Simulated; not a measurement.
# Charge state 0 of Mo_V in NaCaVO4 (Cmcm), part 2 of 2

Wanted: the geometry of Mo_V at charge 0 in NaCaVO4 (Cmcm), and the states that it brings. We take a cell of 28 host atoms with 1 V taken out and 1 Mo put in.

Plane-wave PAW DFT, PBEsol; relaxation and single points of a defect supercell.

So far: The starting structure; Relaxation, PBEsol.

### Step 3. Single point on the relaxed structure

Level of this step: plane-wave PAW DFT, PBEsol; single point of a neutral defect supercell on the structure relaxed with PBEsol; PAW set soft_1.

The relaxed structure is kept and the sampling changed to a 2×2×2 shifted mesh. This run also reports how far each state near the gap is spread, and the spin density at the nuclei.

The sampling is now a 2×2×2 shifted mesh.

Input file q0_M1.point/input.yaml:

```yaml
crystal:
  checkpoint: "../q0_M1.relax.run"
  host: checkpoint
basis:
  ecutwfc: 420
  xc_grid: 2
hamiltonian:
  xc: pbesol
  pseudopotentials: { kind: paw, paw: { folder: soft_1 }, xc_functional: pbe }
kpoints:
  mp_grid: { grid: [2, 2, 2], shift: [0.5, 0.5, 0.5] }
magnetization:
  spin_polarized: true
  initial_magnetization: 1
  spin_locking: { lock_magnetization: hard }
scf:
  occupations: { method: fermi_dirac, width: 0.01 }
  max_iter: 100
output:
  forces: true
  eigenvalues: true
  charged_corrections:
    epsilon: [3.41, 3.4, 3.29]
    static_epsilon: [23.61, 8.76, 7.34]
    defect_position: [0.5, 0.352057, 0.25]
  eigenstates: { localisation: true }
  populations: true
  efg: {}
checkpoint:
  read: "../q0_M1.relax.run"
  write: "../q0_M1.point.run"
  compress: false
  write_wavefunctions: false
  write_every: 100000
```

The run is started by

```console
> dft run input.yaml --threads 4 --pin off --max-ram 15073MiB --backend cpu --events-out ev --progress --plain --runs-dir out
```

Numbers of over 12 decimals in the logs are rounded to 6 here.

The log of the run:

```text
[...]
crystal.checkpoint: the structure is that of <dir>, a `relax` run, at its step 9: its result, under pbesol at a charge of 0 e; 28 atoms read, 1 with a starting moment; crystal.structure_sha256 for this input is
Mo: output.efg is read without spin–orbit coupling, which moves field gradients at and beside such atoms by some per cent and up to a factor of two; PAW files take it under magnetization.noncollinear and magnetization.spin_orbit
[...]
Crystal: 28 atoms, lattice volume = 384.635 Å³
Basis set: ecut = 420 eV, 7527 PW (Γ), exchange–correlation on 80×128×96 points (8 copies of the dense FFT grid, shifted against one another)
Bands: 141, of which v1, the nominal top of the filled ones, is band 113 counted from 1 (112 counted from 0)
Symmetry: 1 space group operations
[...]
k-points: 4 of 8 (time reversal used)
[...]
Starting moments: Σ|m| = 1 μB on 1 of 28 sites; this step starts from the density that it was given
[...]
SCF iter  10: F=-35635.977021 eV  HF=-35635.977021 eV  |F-HF|=1.51e-9  |Δ(HF+E_count)|=   1.40e-9  Δρ=5.35e-7 (↑5.35e-7 ↓4.46e-7)  dr2=3.53e-9  dr2_m=1.27e-10  M=1.000 μB ∫|m|=1.055 μB  ethr=9.85e-12  ⟨swp⟩=3.0  Hψ=2285  notcnv=0
SCF 1 converged in 10 iterations: F = -35635.977021 eV  dr2 = 3.53e-9
[...]
SCF converged after 10 iterations
Stability checked in part: among states of this total moment the steps that led to this state did not find it unstable. No probe was made; neither looks for a lower state of another moment (fixed_total_moment; see scf.lower_state_search)
Magnetization: 1.0000 μB (113.0000 up, 112.0000 down)
Absolute magnetization: 1.0600 μB (∫|ρ↑−ρ↓|, with the PAW one-centre terms)
[...]
Per-site moments (μB) at R_I (Å): [(3.708789008072819e-5, 0.941581), (0.000382386, 0.953355), (0.0019939, 0.956682), [... 25 left out ...]
Free energy (F): -35635.977021 eV
[...]
Internal energy: -35635.977021 eV  (E = F + TS)
E sigma→0 (E₀):  -35635.977021 eV
Fermi energy:    8.534256 (↑ 8.535495, ↓ 6.734637) eV
[...]
--- Forces (eV/Å), atoms counted from 1 ---
  atom   1  Na    -0.00404473     0.00013376     0.00257012
  atom   2  Na    -0.00254306    -0.00058410     0.00602622
  atom   3  Na    -0.00195388    -0.00016528     0.00252004
  atom   4  Na     0.00295005    -0.00299953    -0.00444325
  [... 7 atoms left out ...]
  atom  12  Mo     0.00391328     0.02177631    -0.00321121
  [... 1 atom left out ...]
  atom  14  O     -0.00174964    -0.00701134     0.00193957
  atom  15  O      0.02088130    -0.01179906     0.01518448
  [... 1 atom left out ...]
  atom  17  O     -0.00575758    -0.01068619    -0.01864503
  [... 2 atoms left out ...]
  atom  20  O     -0.00042220    -0.00598643     0.00774196
  [... 2 atoms left out ...]
  atom  23  O      0.00592175     0.00225474    -0.02419570
  [... 4 atoms left out ...]
  atom  28  O     -0.00701134    -0.01766960     0.00157277
  max |Σ_I F_I| component: 1.11e-5 eV/Å
--- PAW observables at the nuclei: V_zz in 10²¹ V/m², potentials from the cell's mean, atoms counted from 1 ---
  [... 2 lines on atoms farther from the defect left out ...]
  atom   2  Na V_zz =    -1.202448   η = 0.5990   by run symmetry: allowed
            electrostatic potential = -978.737375 V   contact ρ = 5894.998470 e/Å³   contact ρ_s (e/Å³): all electrons -0.001614, valence -0.001369
  atom   3  Na V_zz =    -1.187296   η = 0.3587   by run symmetry: allowed
[...]
atom   4  Na V_zz =    -1.526207   η = 0.3143   by run symmetry: allowed
[...]
atom  12  Mo V_zz =    -1.623872   η = 0.3961   by run symmetry: allowed
[...]
atom  14  O  V_zz =    -2.361854   η = 0.7220   by run symmetry: allowed
[...]
atom  15  O  V_zz =    +1.114955   η = 0.7701   by run symmetry: allowed
[...]
atom  17  O  V_zz =    +1.161155   η = 0.5914   by run symmetry: allowed
[...]
atom  20  O  V_zz =    -2.237349   η = 0.7879   by run symmetry: allowed
[...]
atom  23  O  V_zz =    -2.694639   η = 0.8195   by run symmetry: allowed
[...]
atom  28  O  V_zz =    -2.743589   η = 0.7826   by run symmetry: allowed
[...]
--- Band table (eV; the first three rows and the last of 8) ---
[...]
[... further k-points left out ...]
--- Löwdin populations: 28 sites ---
  site symbol       q [e]    m [muB]
     0     Na      8.2721     0.0002
     1     Na      8.2766    -0.0004
     2     Na      8.2828     0.0091
     3     Na      8.2831     0.0088
  [... 7 atoms left out ...]
    11     Mo     12.6593     0.6820
  [... 1 atom left out ...]
    13      O      6.7598     0.0539
    14      O      6.8030     0.0001
  [... 1 atom left out ...]
    16      O      6.8000     0.0000
  [... 2 atoms left out ...]
    19      O      6.7647     0.0539
  [... 2 atoms left out ...]
    22      O      6.8714     0.0479
  [... 4 atoms left out ...]
    27      O      6.8712     0.0484
  spilling = 0.007314 (of n_electrons = 225.000000)
```

Elapsed: 33 s, on 4 threads of Arm Neoverse V1, shared host; peak memory 1.4 GiB.

Under PBEsol at a 2×2×2 shifted mesh the largest force component on this structure is 0.03 eV/Å.

States next to the filling edge at the first k-point, on the run's own zero (eigenstates.tsv). The participation number counts the atoms that a state is spread over, of 28; bands count from 0.

```tsv
spin	band	energy (eV)	occupation	participation	largest share on	share
down	106	4.462	1.00	13.1	O18	0.16
down	107	4.510	1.00	14.5	O17	0.12
down	108	4.572	1.00	14.2	O13	0.14
down	109	4.610	1.00	13.5	O15	0.13
down	110	4.659	1.00	13.5	O15	0.11
down	111	4.674	1.00	12.8	O19	0.13
down	112	8.792	0.00	4.7	V9	0.40
down	113	8.833	0.00	7.1	V9	0.25
down	114	8.898	0.00	5.9	V10	0.30
down	115	8.934	0.00	3.9	V10	0.48
down	116	8.972	0.00	5.8	V11	0.32
up	107	4.504	1.00	14.2	O17	0.12
up	108	4.560	1.00	14.1	O13	0.12
up	109	4.604	1.00	13.2	O19	0.13
up	110	4.648	1.00	11.6	O17	0.14
up	111	4.670	1.00	10.9	O19	0.16
up	112	8.299	1.00	3.5	Mo12	0.50
up	113	8.780	0.00	4.5	V9	0.42
up	114	8.859	0.00	5.7	V11	0.31
up	115	8.896	0.00	5.1	V9	0.33
up	116	8.934	0.00	5.5	V9	0.31
up	117	8.955	0.00	6.0	V11	0.34
```

Under PBEsol at the first k-point of a 2×2×2 shifted mesh, the highest filled state is spin up, spread over 3 of 28 atoms, and the lowest empty one, 0.48 eV above it, is spin up, spread over 5 of 28 atoms.

Löwdin populations of the atoms near the centre, and their excess over far atoms of the same element, which can also hold differences between inequivalent host sites (the log counts sites from 0):

```tsv
atom	distance from the centre (Å)	electrons	excess
Mo12	0.03	12.659	-
O20	1.76	6.765	-0.104
O14	1.79	6.760	-0.109
O28	1.86	6.871	0.002
O23	1.86	6.871	0.002
Na4	3.14	8.283	0.011
Na3	3.34	8.283	0.011
Na2	3.53	8.277	0.005
```

The largest moments in the atoms' spheres: Mo12 0.32, O20 0.04, O28 0.04, O14 0.04, O23 0.04, V9 0.01 μB.

Contact couplings A = (2/3) μ0 ge μB gN μN ρs / (2S h), for each element's most abundant magnetic isotope:

```tsv
atom	isotope	distance from the centre (Å)	contact spin density (e/Å³)	A (MHz)
Mo12	95Mo	0.03	1.96	-84.9
Na3	23Na	3.34	0.0834	14.6
Na4	23Na	3.14	0.0536	9.4
O28	17O	1.86	0.0900	-8.1
O23	17O	1.86	0.0855	-7.7
O20	17O	1.76	0.0461	-4.1
O14	17O	1.79	0.0431	-3.9
O17	17O	3.63	0.0392	-3.5
O15	17O	3.66	0.0365	-3.3
O24	17O	3.93	0.0282	-2.5
```

### Step 4. A series in k-mesh

q0_M1.s0/input.yaml, as its differences from q0_M1.point/input.yaml of step 3:

```diff
@@ -10,3 +10,3 @@
 kpoints:
-  mp_grid: { grid: [2, 2, 2], shift: [0.5, 0.5, 0.5] }
+  mp_grid: { grid: [1, 1, 1] }
 magnetization:
@@ -25,8 +25,5 @@
     defect_position: [0.5, 0.352057, 0.25]
-  eigenstates: { localisation: true }
-  populations: true
-  efg: {}
 checkpoint:
   read: "../q0_M1.relax.run"
-  write: "../q0_M1.point.run"
+  write: "../q0_M1.s0.run"
   compress: false
```

Single points on the same structure, on Arm Neoverse V1, shared host:

```tsv
setting	threads	energy less the last (eV)	largest force (eV/Å)	SCF cycles	time	peak memory (GiB)
1x1x1 Gamma	4	0.6738	0.348	12	5.4 s	0.67
1x1x1 quarter point	4	0.0047	0.012	2	3.8 s	0.85
1x1x1 zone corner	4	-0.4898	0.268	12	5.4 s	0.80
2x2x2 Gamma	4	0.0069	0.039	9	26 s	1.7
3x3x3 Gamma	4	0.0000	0.029	9	89 s	2.0
```

From the caveats of place-levels on the PBEsol run of this state at a 2×2×2 shifted mesh, each cut to its opening words:

- charge 0 (1 μB): its displacements don't fall off away from the defect: farther atoms stand 0.032 Å off the host's places

### Step 5. Summary of results

```json
{
  "charge": "0",
  "total moment": "1.00 μB, locked in the input",
  "energy gained in the first finished relaxation of this state as set up": "1.50 eV, from the randomly displaced start",
  "largest displacement from the ideal sites": "0.36 Å",
  "neighbours of Mo12": "O 1.79, O 1.79, O 1.84, O 1.84, Na 3.11, Na 3.35 Å",
  "move of Mo12 off its site": "0.03 Å",
  "highest filled state at the first k-point": "spin up, spread over 3 of 28 atoms",
  "lowest empty state at the first k-point": "0.48 eV above it, spin up, spread over 5 of 28 atoms",
  "largest contact hyperfine coupling": "-85 MHz (95Mo, Mo12)"
}
```

At charge 0 the cell relaxes by 1.50 eV from its start (a figure that depends in part on that start) in its first finished relaxation; after the last one (PBEsol) atoms stand up to 0.36 Å from the ideal sites; at the first k-point the highest filled state is spread over 3 of 28 atoms and the lowest empty one lies 0.48 eV above it. place-levels (PBEsol) holds charge 0 at 1 μB, and puts (+1/0) at 3.32 eV and (0/−1) at 3.67 eV (with band filling) above the valence top, with a gap of 3.67 eV. The energy fell by 1.502 eV from the randomly displaced start; against the sites as typed, O20 ends farthest off, by 0.36 Å, once the mean shift is taken out. Limits: the images are only 5.8 Å apart; PBEsol makes the gap too small and tends to spread out bound carriers.

[Logs are printed without paths, hosts, clocks, repeated set-up lines and the standing remarks that a program may print on its own settings, such as how far it seeks lower states.]

[Hosts, paths, dates, database ids (printed as entryN), source tags and the programs' standing remarks are cut or masked in the printed files.]

[A defect's name tells the site on which it was built; relaxed atoms can leave that site.]

[For some hosts the program warned that the k-mesh of the response run may be too coarse for force constants and the static dielectric constant; such warnings are not shown here.]
